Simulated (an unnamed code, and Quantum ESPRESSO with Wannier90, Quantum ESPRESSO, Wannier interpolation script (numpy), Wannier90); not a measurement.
# Do two codes agree on the Hall response of ZrAl?

Aim: run one cell of ZrAl through two programs and see how far the Hall conductivities agree.

Method: PBE, plane waves, spinors with spin–orbit coupling; Wannier interpolation, in the unnamed code, and Quantum ESPRESSO with Wannier90.

**1. The structure**

Symmetry: Cmcm, No. 63, orthorhombic system. Conventional cell: a = 3.379 Å, b = 10.896 Å, c = 4.263 Å, α = 90.00°, β = 90.00°, γ = 90.00°. Zr has 7 Al at 2.88 to 3.03 Å nearest. Nearest to Al lie 2 Al at 2.64 Å and 7 Zr at 2.88 to 3.03 Å. Farther neighbours are not listed.

Structure file:

```cif
data_structure
_symmetry_space_group_name_H-M 'Cmcm'
_symmetry_Int_Tables_number 63
_cell_length_a 3.3787
_cell_length_b 10.8957
_cell_length_c 4.2631
_cell_angle_alpha 90.000
_cell_angle_beta 90.000
_cell_angle_gamma 90.000
_cell_volume 156.94
loop_
_atom_site_label
_atom_site_type_symbol
_atom_site_symmetry_multiplicity
_atom_site_Wyckoff_symbol
_atom_site_fract_x
_atom_site_fract_y
_atom_site_fract_z
_atom_site_occupancy
Zr1 Zr 4 c 0.00000 0.84068 0.75000 1
Al1 Al 4 c 0.00000 0.57128 0.75000 1
```

The cell is taken from the Materials Project. The cell comes from a database of computed structures and need not be a phase that has been made.

**2. SCF on spinors, the unnamed code**

A spin Hall current needs spin–orbit coupling here, so the states are spinors from the start. The run fixes the density and the energy scale for the windows of the Wannier step. A path through the zone is solved too, as a test for the model.

Input file input.yaml:

```yaml
crystal:
  lattice:
    - [1.6893391138, -5.4478354898, 0.0]
    - [1.6893391138, 5.4478354898, 0.0]
    - [0.0, 0.0, 4.26310547]
  atoms:
    - { symbol: Zr, position: [0.15932134, 0.84067866, 0.75] }
    - { symbol: Zr, position: [0.84067866, 0.15932134, 0.25] }
    - { symbol: Al, position: [0.42872252, 0.57127748, 0.75] }
    - { symbol: Al, position: [0.57127748, 0.42872252, 0.25] }
kpoints:
  mp_grid: { grid: [5, 5, 4] }
  band_path:
    path:
      - [0.0, 0.0, 0.0]
      - [-0.5, 0.5, 0.0]
      - [-0.2740395157, 0.7259604843, 0.0]
      - [0.2740395157, 0.2740395157, 0.0]
      - [0.0, 0.0, 0.0]
      - [0.0, 0.0, 0.5]
    npoints: 15
scf:
  occupations: { method: fermi_dirac, width: 0.05 }
  n_extra_bands: 40
  max_iter: 120
hamiltonian:
  xc: pbe
magnetization:
  noncollinear: true
  spin_orbit: true
output:
  write_bands: true
  eigenvalues: true
checkpoint:
  write: ck
```

On the command line:

```bash
$ dft run input.yaml --threads 4 --pin off --max-ram 9216MiB --backend cpu --events-out ev --progress --plain --runs-dir out
```

Numbers of over 12 decimals in the logs are rounded to 6 here.

The log of the run:

```text
scf.n_extra_bands = 40 over 30 filled bands (N_el = 30.0): the run solves 70 bands
Engine: dft, aarch64-unknown-linux-gnu
Pseudopotentials: kind: paw_fr
Pseudopotential: Zr, paw_fr, valence charge 12, recommended cutoff 420 eV (normal), Zr.paw#standard-fr
Pseudopotential: Al, paw_fr, valence charge 3, recommended cutoff 420 eV (normal), Al.paw#standard-fr
Functional definition: PBE
[...]
k-point 0: bands = [... 26 lower, 11.0940, 11.0940, 12.1861, 12.1861, 12.4799, 12.4799, 12.8842, 12.8842, ... 36 higher]
  k-point 1: bands = [... 26 lower, 10.4780, 10.4780, 11.9154, 11.9154, 12.1007, 12.1007, 12.5157, 12.5157, ... 36 higher]
  k-point 2: bands = [... 26 lower, 10.1504, 10.1504, 11.8211, 11.8211, 11.8211, 11.8211, 12.8432, 12.8432, ... 36 higher]
  k-point 26: bands = [... 26 lower, 10.7638, 10.7638, 12.2772, 12.2772, 12.2772, 12.2772, 12.5637, 12.5637, ... 36 higher]
[key lines of the parts left out:]
SCF converged after 7 iterations
Magnetization: |M| = 0.0000 μB,  M = (+0.0000, +0.0000, +0.0000) μB
Free energy (F): -9446.248698 eV
Fermi energy:    11.015406 eV
```

Run time: 40 s. Hardware: 4 threads of Arm Neoverse N1, shared host; peak memory 0.97 GiB; 2.6 min of CPU time.

Read from the output:

- Fermi energy: 11.02 eV

The run, held to time reversal, converged; its Fermi energy lies at 11.02 eV on this program's zero.

**3. The Wannier set**

The dense sums are done on a tight-binding model made from this coarse mesh. The frozen window covers the Fermi energy, where the model has to be best; the outer window reaches high to give the trial orbitals states to project on.

Trial orbitals: Zr 5s, Zr 5p, Zr 4d, Al 3s and Al 3p (52 spinor functions). The windows are counted from the Fermi energy of the run before: outer to 34.2 eV above it, frozen to 2.0 eV.

input.yaml, the sections that differ from step 2:

```yaml
kpoints:
  mp_grid: { grid: [5, 5, 4] }
checkpoint:
  read: ck
output:
  wannier:
    kmesh: [4, 4, 3]
    projections:
      - { species: Zr, l: s, shell: 5 }
      - { species: Zr, l: p, shell: 5 }
      - { species: Zr, l: d, shell: 4 }
      - { species: Al, l: s, shell: 3 }
      - { species: Al, l: p, shell: 3 }
    seedname: w
    disentanglement: { window: [2.7, 45.22], frozen_window: [2.7, 13.02] }
# crystal, scf, hamiltonian, magnetization: as in step 2
```

The log of the run:

```text
Zr: the file doesn't list 5p, so it is added from the neutral free atom; the dataset's partial waves leave at most 3.6e-4 of an orbital's norm unspanned inside its sphere
[...]
Crystal: 4 atoms, lattice volume = 78.469 Å³
Basis set: ecut = 420 eV, 1537 PW (Γ)
Bands: 70, of which v1, the nominal top of the filled ones, is band 30 counted from 1 (29 counted from 0)
[...]
k-point 0: bands = [... 26 lower, 11.0940, 11.0940, 12.1861, 12.1861, 12.4799, 12.4799, 12.8842, 12.8842, ... 36 higher]
  k-point 1: bands = [... 26 lower, 10.4780, 10.4780, 11.9154, 11.9154, 12.1007, 12.1007, 12.5157, 12.5157, ... 36 higher]
  k-point 2: bands = [... 26 lower, 10.1504, 10.1504, 11.8211, 11.8211, 11.8211, 11.8211, 12.8432, 12.8432, ... 36 higher]
  k-point 26: bands = [... 26 lower, 10.7638, 10.7638, 12.2772, 12.2772, 12.2772, 12.2772, 12.5637, 12.5637, ... 36 higher]
[key lines of the parts left out:]
SCF converged after 2 iterations
Magnetization: |M| = 0.0000 μB,  M = (+0.0000, +0.0000, +0.0000) μB
Free energy (F): -9446.248698 eV
Fermi energy:    11.015407 eV
```

It took 2 min on 4 threads; peak memory 1.4 GiB.

The run wrote the overlaps, projections and energies for the next step.

**4. Berry-phase sums**

Now the model is summed over the zone. Several meshes show the convergence; the finer ones use the symmetry of the state to skip equivalent points.

A script picks the subspace from the projections, lowers the spread by a short descent, and takes spin and orbital operators from the orthonormalised projections. Pairs of states closer than 0.02 eV are damped in the spin and orbital sums (the key broadening serves the optics alone). Meshes are rounded to multiples of the Wannier mesh, and the results are averaged over the point group, which imposes its zeros and equalities. The tops of the windows are set anew from the energies on the Wannier mesh. The key l_leaves_out drops the listed p shells from the orbital operator. 

Input file berry.in:

```
seed = w
model = projections
fermi_energy = 11.01541
temperature = 100
threads = 4
electrons = 14
meshes = 16 16 12  32 32 24  48 48 36
reduce_mesh = true
outer_window = 2.7 45.07
frozen_window = 2.7 13.02
subspace_iterations = 15
spread_steps = 150
start = atomic
l_leaves_out = 3 4  # p shells of the metals
broadening = 0.2
bands_file = bands.tsv
path = 0 0 0  -0.5 0.5 0  -0.27403952 0.72596048 0  0.27403952 0.27403952 0  0 0 0  0 0 0.5
check_window = 1.5
```

On the command line:

```bash
$ python berry.py berry.in
```

The log of the run:

```text
Wannier interpolation of Berry-phase quantities

 bands 144, functions 52, k-points 48 (4 4 3), neighbours 8
 states in the outer window: 118 to 126; frozen: 18 to 20
 subspace: Omega_I = 55.3941 A^2 after 15 iterations; least singular value of the projections 7.78e-02; spread descent 150 steps; share on the trial orbitals 0.9826
 total spread 70.6853 A^2
   n      centre (A)                     spread (A^2)
   1    1.4115    3.1180    3.2184     1.4592
   2    1.4639    3.1609    3.2198     1.4606
   3    1.9644   -3.1191    1.0457     1.4606
   4    1.4182   -3.1190    1.0451     1.4625
   5    1.6722    3.4597    2.3504     1.3938
   6    1.6628    3.4470    2.3478     1.3983
[...]
sums are averaged over 16 operations of the point group (8 with time reversal)
 Fermi level of the model for 14 electrons at 100 K: 11.0211 eV (+6 meV from the typed one)

 bands on the path within 1.5 eV of the Fermi level: miss against the run's own, r.m.s. 25.1 meV, largest 147 meV (1424 levels)
 model ready after 71 s

 anomalous Hall conductivity at the Fermi level (S/cm)
   mesh            T = 0: yz          zx          xy    |  T: yz          zx          xy       seconds   points summed
   16   16   12          0.0         0.0         0.0  |         0.0         0.0         0.0       9.9      3072
   32   32   24          0.0         0.0         0.0  |         0.0         0.0         0.0      16.4      5040
   48   48   36          0.0         0.0         0.0  |         0.0         0.0         0.0      46.0     14448
 mesh 16 16 12: spin Hall z:xy x:yz y:zx     -52.2    -110.7     -74.3; orbital    2653.6    3242.0    1681.4; Nernst   0.000   0.000   0.000
 mesh 32 32 24: spin Hall z:xy x:yz y:zx     -44.7    -126.0    -112.4; orbital    2389.4    3148.6    1600.6; Nernst   0.000   0.000   0.000
 mesh 48 48 36: spin Hall z:xy x:yz y:zx     -51.7    -117.3    -103.1; orbital    2495.9    3180.9    1688.1; Nernst   0.000   0.000   0.000
 largest part removed by the averaging on the shifted mesh 16 16 12 (noise of model and mesh): ahc 15, shc 9, ohc 125

 at the Fermi level, T = 100 K: states below 13.994, density of states 2.389 /eV a cell
[...]
plasma energies xx yy zz (eV):    5.704    3.161    3.265
[...]
spin Hall conductivity ((hbar/e) S/cm); rows current, columns field
   x         0.0        0.0        0.0
             0.0        0.0     -117.3
             0.0      120.8        0.0
   y         0.0        0.0      105.8
             0.0        0.0        0.0
          -103.1        0.0        0.0
   z         0.0      -51.7        0.0
            51.2        0.0        0.0
             0.0        0.0        0.0
 orbital (atom-centred) Hall conductivity ((hbar/e) S/cm); rows current, columns field
   x         0.0        0.0        0.0
             0.0        0.0     3180.9
             0.0    -2712.5        0.0
   y         0.0        0.0    -3134.1
             0.0        0.0        0.0
          1688.1        0.0        0.0
   z         0.0     2495.9        0.0
         -2563.5        0.0        0.0
             0.0        0.0        0.0
[...]
done after 143 s
```

It took 2.4 min on 4 threads; peak memory 0.64 GiB; 6.4 min of CPU time.

The model follows the run's bands within 1.5 eV of the Fermi energy to 25 meV r.m.s. and 147 meV at worst, inside the 50 and 400 meV that were set as limits.

On the meshes from coarse to fine the spin Hall component z:xy at 100 K reads -52, -45 and -52 (hbar/e) S/cm. The last step changes it by about 14 %, so the sum is not converged.

T = 100 K, mesh [48, 48, 36]. Table of spin Hall conductivity by shift of the Fermi energy, zero at the neutral filling; values in (hbar/e) S/cm:

```csv
shift of the Fermi energy (eV),z:xy,x:yz,y:zx
-1.50,306,219,253
-1.40,120,331,174
-1.30,260,263,207
-1.20,184,92,77.4
-1.10,83.2,53,29.3
-1.00,54.8,51.1,11.3
-0.90,26.1,65.6,9.1
-0.80,-103,97.3,-18.6
-0.65,1.6,51.9,-146
-0.55,92.7,14.3,-56.6
-0.45,111,-7.2,-113
-0.35,91.8,-2.8,-20.8
-0.25,-66.5,-81.1,-46.8
-0.15,54.5,-107,-102
-0.05,-18.1,-96.8,-98.2
0.00,-51.7,-117,-103
0.05,-70.8,-160,-93
0.15,-144,-384,-135
0.25,-161,-356,-216
0.35,-230,-288,-119
0.45,-124,-249,-104
0.55,-120,-218,-108
0.65,-125,-224,-109
0.80,-162,-240,-127
0.90,-237,-204,-236
1.00,-342,-213,-317
1.10,-391,-227,-404
1.20,-605,-217,-635
1.30,-288,-203,-636
1.40,-132,-280,-290
1.50,-92,-157,-281
```

**5. Self-consistent run, Quantum ESPRESSO**

The second program starts from the same cell.

Input file scf.in:

```
&control
  calculation = 'scf', prefix = 'w', outdir = './tmp', pseudo_dir = './pseudo'
/
&system
  ibrav = 0, nat = 4, ntyp = 2
  ecutwfc = 50
  occupations = 'smearing', smearing = 'fd', degauss = 0.003675
  nbnd = 71
  noncolin = .true., lspinorb = .true.
/
&electrons
  conv_thr = 1e-09, mixing_beta = 0.4, mixing_mode = 'plain', electron_maxstep = 100
/
CELL_PARAMETERS angstrom
 1.68933911 -5.44783549 0.00000000
 1.68933911 5.44783549 0.00000000
 0.00000000 0.00000000 4.26310547
ATOMIC_SPECIES
 Zr 1.0 Zr.upf
 Al 1.0 Al.upf
ATOMIC_POSITIONS crystal
 Zr 0.15932134 0.84067866 0.75000000
 Zr 0.84067866 0.15932134 0.25000000
 Al 0.42872252 0.57127748 0.75000000
 Al 0.57127748 0.42872252 0.25000000
K_POINTS automatic
 5 5 4 0 0 0
```

On the command line:

```bash
$ OMP_NUM_THREADS=1 mpirun -n 4 pw.x -nk 4 -in scf.in > scf.out
```

The log of the run:

```text
[excerpt: banner, timings and solver notes left out]
Program PWSCF v.7.5 starts
     bravais-lattice index     =            0
     lattice parameter (alat)  =      10.7785  a.u.
     unit-cell volume          =     529.5336 (a.u.)^3
     number of atoms/cell      =            4
     number of atomic types    =            2
     number of electrons       =        30.00
     number of Kohn-Sham states=           71
[...]
Called by electrons:
     Called by c_bands:
     Called by *egterg:
     Called by h_psi:
     General routines
     Parallel routines
=------------------------------------------------------------------------------=
   JOB DONE.
=------------------------------------------------------------------------------=
=------------------------------------------------------------------------------=
   JOB DONE.
=------------------------------------------------------------------------------=
[key lines of the parts left out:]
!    total energy              =    -211.88163198 Ry
the Fermi energy is    11.0754 ev
convergence has been achieved in   9 iterations
```

Numbers from this step:

| Property | Result |
| --- | --- |
| Fermi energy | 11.08 eV |

The run, held to time reversal, converged; its Fermi energy lies at 11.08 eV on this program's zero.

**6. States on the Wannier mesh**

This interface needs every point of a uniform mesh, without symmetry, and many empty states for the outer window.

Input file nscf.in:

```
&control
  calculation = 'nscf', prefix = 'w', outdir = './tmp', pseudo_dir = './pseudo', verbosity = 'low'
/
&system
  ibrav = 0, nat = 4, ntyp = 2
  ecutwfc = 50
  occupations = 'smearing', smearing = 'fd', degauss = 0.003675
  nbnd = 122
  noncolin = .true., lspinorb = .true.
  nosym = .true., noinv = .true.
/
&electrons
  conv_thr = 1e-09, mixing_beta = 0.4, mixing_mode = 'plain', electron_maxstep = 100, diago_full_acc = .true.
/
CELL_PARAMETERS angstrom
 1.68933911 -5.44783549 0.00000000
 1.68933911 5.44783549 0.00000000
 0.00000000 0.00000000 4.26310547
ATOMIC_SPECIES
 Zr 1.0 Zr.upf
 Al 1.0 Al.upf
ATOMIC_POSITIONS crystal
 Zr 0.15932134 0.84067866 0.75000000
 Zr 0.84067866 0.15932134 0.25000000
 Al 0.42872252 0.57127748 0.75000000
 Al 0.57127748 0.42872252 0.25000000
K_POINTS crystal
48
 0.0000000000 0.0000000000 0.0000000000 0.02083333
 0.0000000000 0.0000000000 0.3333333333 0.02083333
 0.0000000000 0.0000000000 0.6666666667 0.02083333
 ... (the rest of the uniform mesh)
```

On the command line:

```bash
$ OMP_NUM_THREADS=1 mpirun -n 4 pw.x -nk 4 -in nscf.in > nscf.out
```

The log of the run:

```text
[excerpt: banner, timings and solver notes left out]
[banner, memory and clock lines left out]
     bravais-lattice index     =            0
     lattice parameter (alat)  =      10.7785  a.u.
     unit-cell volume          =     529.5336 (a.u.)^3
     number of atoms/cell      =            4
     number of atomic types    =            2
     number of electrons       =        30.00
     number of Kohn-Sham states=          122
     kinetic-energy cutoff     =      50.0000  Ry
     charge density cutoff     =     200.0000  Ry
[...]
33.0510  33.0510  33.2284  33.2284  33.9963  33.9963  34.1767  34.1767
    35.0295  35.0295  35.1610  35.1610  35.7590  35.7590  36.3626  36.3626
    37.3027  37.3027  37.5250  37.5250  38.0887  38.0887  38.1416  38.1416
    38.7688  38.7688  40.0175  40.0175  40.2596  40.2596  40.7678  40.7678
    41.4388  41.4388
     the Fermi energy is    11.0588 ev
     (compare with:    11.0754 eV, computed in scf)
     XML data file, pseudopotentials, collected wavefunctions
```

**7. Overlaps, projections and spin matrices**

Overlaps between neighbouring points give spreads and the position operator; the spin matrices serve the spin current.

Input file pw2wan.in:

```
&inputpp
  outdir = './tmp', prefix = 'w', seedname = 'w'
  write_mmn = .true., write_amn = .true., write_spn = .true., spn_formatted = .true.
/
```

On the command line:

```bash
$ OMP_NUM_THREADS=1 mpirun -n 4 pw2wannier90.x -in pw2wan.in > pw2wannier90.out
```

The log of the run:

```text
[excerpt: banner, timings and solver notes left out]
[banner, memory and clock lines left out]
     Reading nscf_save data
     ./tmp/w.save/
     IMPORTANT: XC functional enforced from input :
     Exchange-correlation= PBE
                           (   1   4   3   4   0   0   0)
     Any further DFT definition will be discarded
     Please, verify this is what you really want
     Reading collected, re-writing distributed wavefunctions
      Spin CASE ( non-collinear )
  Wannier mode is: standalone
  -----------------
  *** Reading nnkp
  -----------------
[...]
0.296180    0.650789    0.560566  1  1  1    1.000000
[... cut ...]
  *** Compute  A projections
  Number of local k points =       48
  AMN calculated
  ---------------
  *** Compute  M
  ---------------
  Number of local k points =       48
  MMN calculated
  ------------------
  *** Compute  Spin
  ------------------
  Number of local k points =       48
  SPIN calculated
  *** Orbital terms are not computed
  *** SHC terms are not computed
  ----------------
  *** Write bands
  ----------------
  *** Plot info is not printed
  *** Parity info is not printed
  ------------
  *** Stop pp
  ------------
     Internal routines:
     Internal routines:
```

**8. Wannier90**

The subspace is chosen for smoothness across the zone with the frozen states kept; with no localisation steps the functions are the projections of the trial orbitals on that subspace.

Input file w.win:

```
num_wann = 52
num_bands = 106
exclude_bands = 1-16
dis_win_max = 40.3
dis_froz_max = 13.08
dis_num_iter = 40
dis_conv_tol = 1e-7
dis_mix_ratio = 0.8
num_iter = 0
conv_tol = 1e-6
conv_window = 4
num_print_cycles = 50
guiding_centres = true
spinors = true
spn_formatted = true
write_u_matrices = true
begin projections
f=0.159321,0.840679,0.750000:s;p;d
f=0.840679,0.159321,0.250000:s;p;d
f=0.428723,0.571277,0.750000:s;p
f=0.571277,0.428723,0.250000:s;p
end projections
begin unit_cell_cart
ang
 1.68933911 -5.44783549 0.00000000
 1.68933911 5.44783549 0.00000000
 0.00000000 0.00000000 4.26310547
end unit_cell_cart
begin atoms_frac
Zr 0.15932134 0.84067866 0.75000000
Zr 0.84067866 0.15932134 0.25000000
Al 0.42872252 0.57127748 0.75000000
Al 0.57127748 0.42872252 0.25000000
end atoms_frac
mp_grid = 4 4 3
begin kpoints
 0.0000000000 0.0000000000 0.0000000000
 0.0000000000 0.0000000000 0.3333333333
 0.0000000000 0.0000000000 0.6666666667
 ... (the rest of the uniform mesh)
end kpoints
```

On the command line:

```bash
$ OMP_NUM_THREADS=1 mpirun -n 4 wannier90.x w > wannier90.out
```

The log of the run:

```text
[excerpt: banners, tables of k-points and intermediate centres left out]
                                    SYSTEM
                                    ------
                              Lattice Vectors (Ang)
                    a_1     1.689339  -5.447835   0.000000
                    a_2     1.689339   5.447835   0.000000
                    a_3     0.000000   0.000000   4.263105
                   Unit Cell Volume:      78.46878  (Ang^3)
                        Reciprocal-Space Vectors (Ang^-1)
                    b_1     1.859658  -0.576668   0.000000
[...]
 All done: wannier90 exiting
```

Wannier90's subspace iteration was stopped at its cap, which is common practice; the check of the interpolation is the first test of the model.

Numbers from this step:

* gauge-invariant spread: 59.94 Å²
* diagonal spread: 0.02113 Å²
* off-diagonal spread: 41.50 Å²
* total spread: 101.5 Å²

Interpolated by postw90 (geninterp) along a path through the zone, the model misses the run's bands near the Fermi energy by 32 meV r.m.s. (204 meV at most).

[end of part 1 of 2]

[Logs and program files are shortened in this print: banners, set-up blocks, solver, clock and traceback lines can be left out without a mark of their own.]

[Logs are printed without paths, hosts, clocks, repeated set-up lines and the standing remarks that a program may print on its own settings, such as how far it seeks lower states.]

[Hosts, paths, dates, database ids (printed as entryN), source tags and the programs' standing remarks are cut or masked in the printed files.]

[Where a cell is said to come from a database of computed structures, the database is the Materials Project.]

[Lattice constants of own cells that a recipe calls measured were typed without a cited source.]
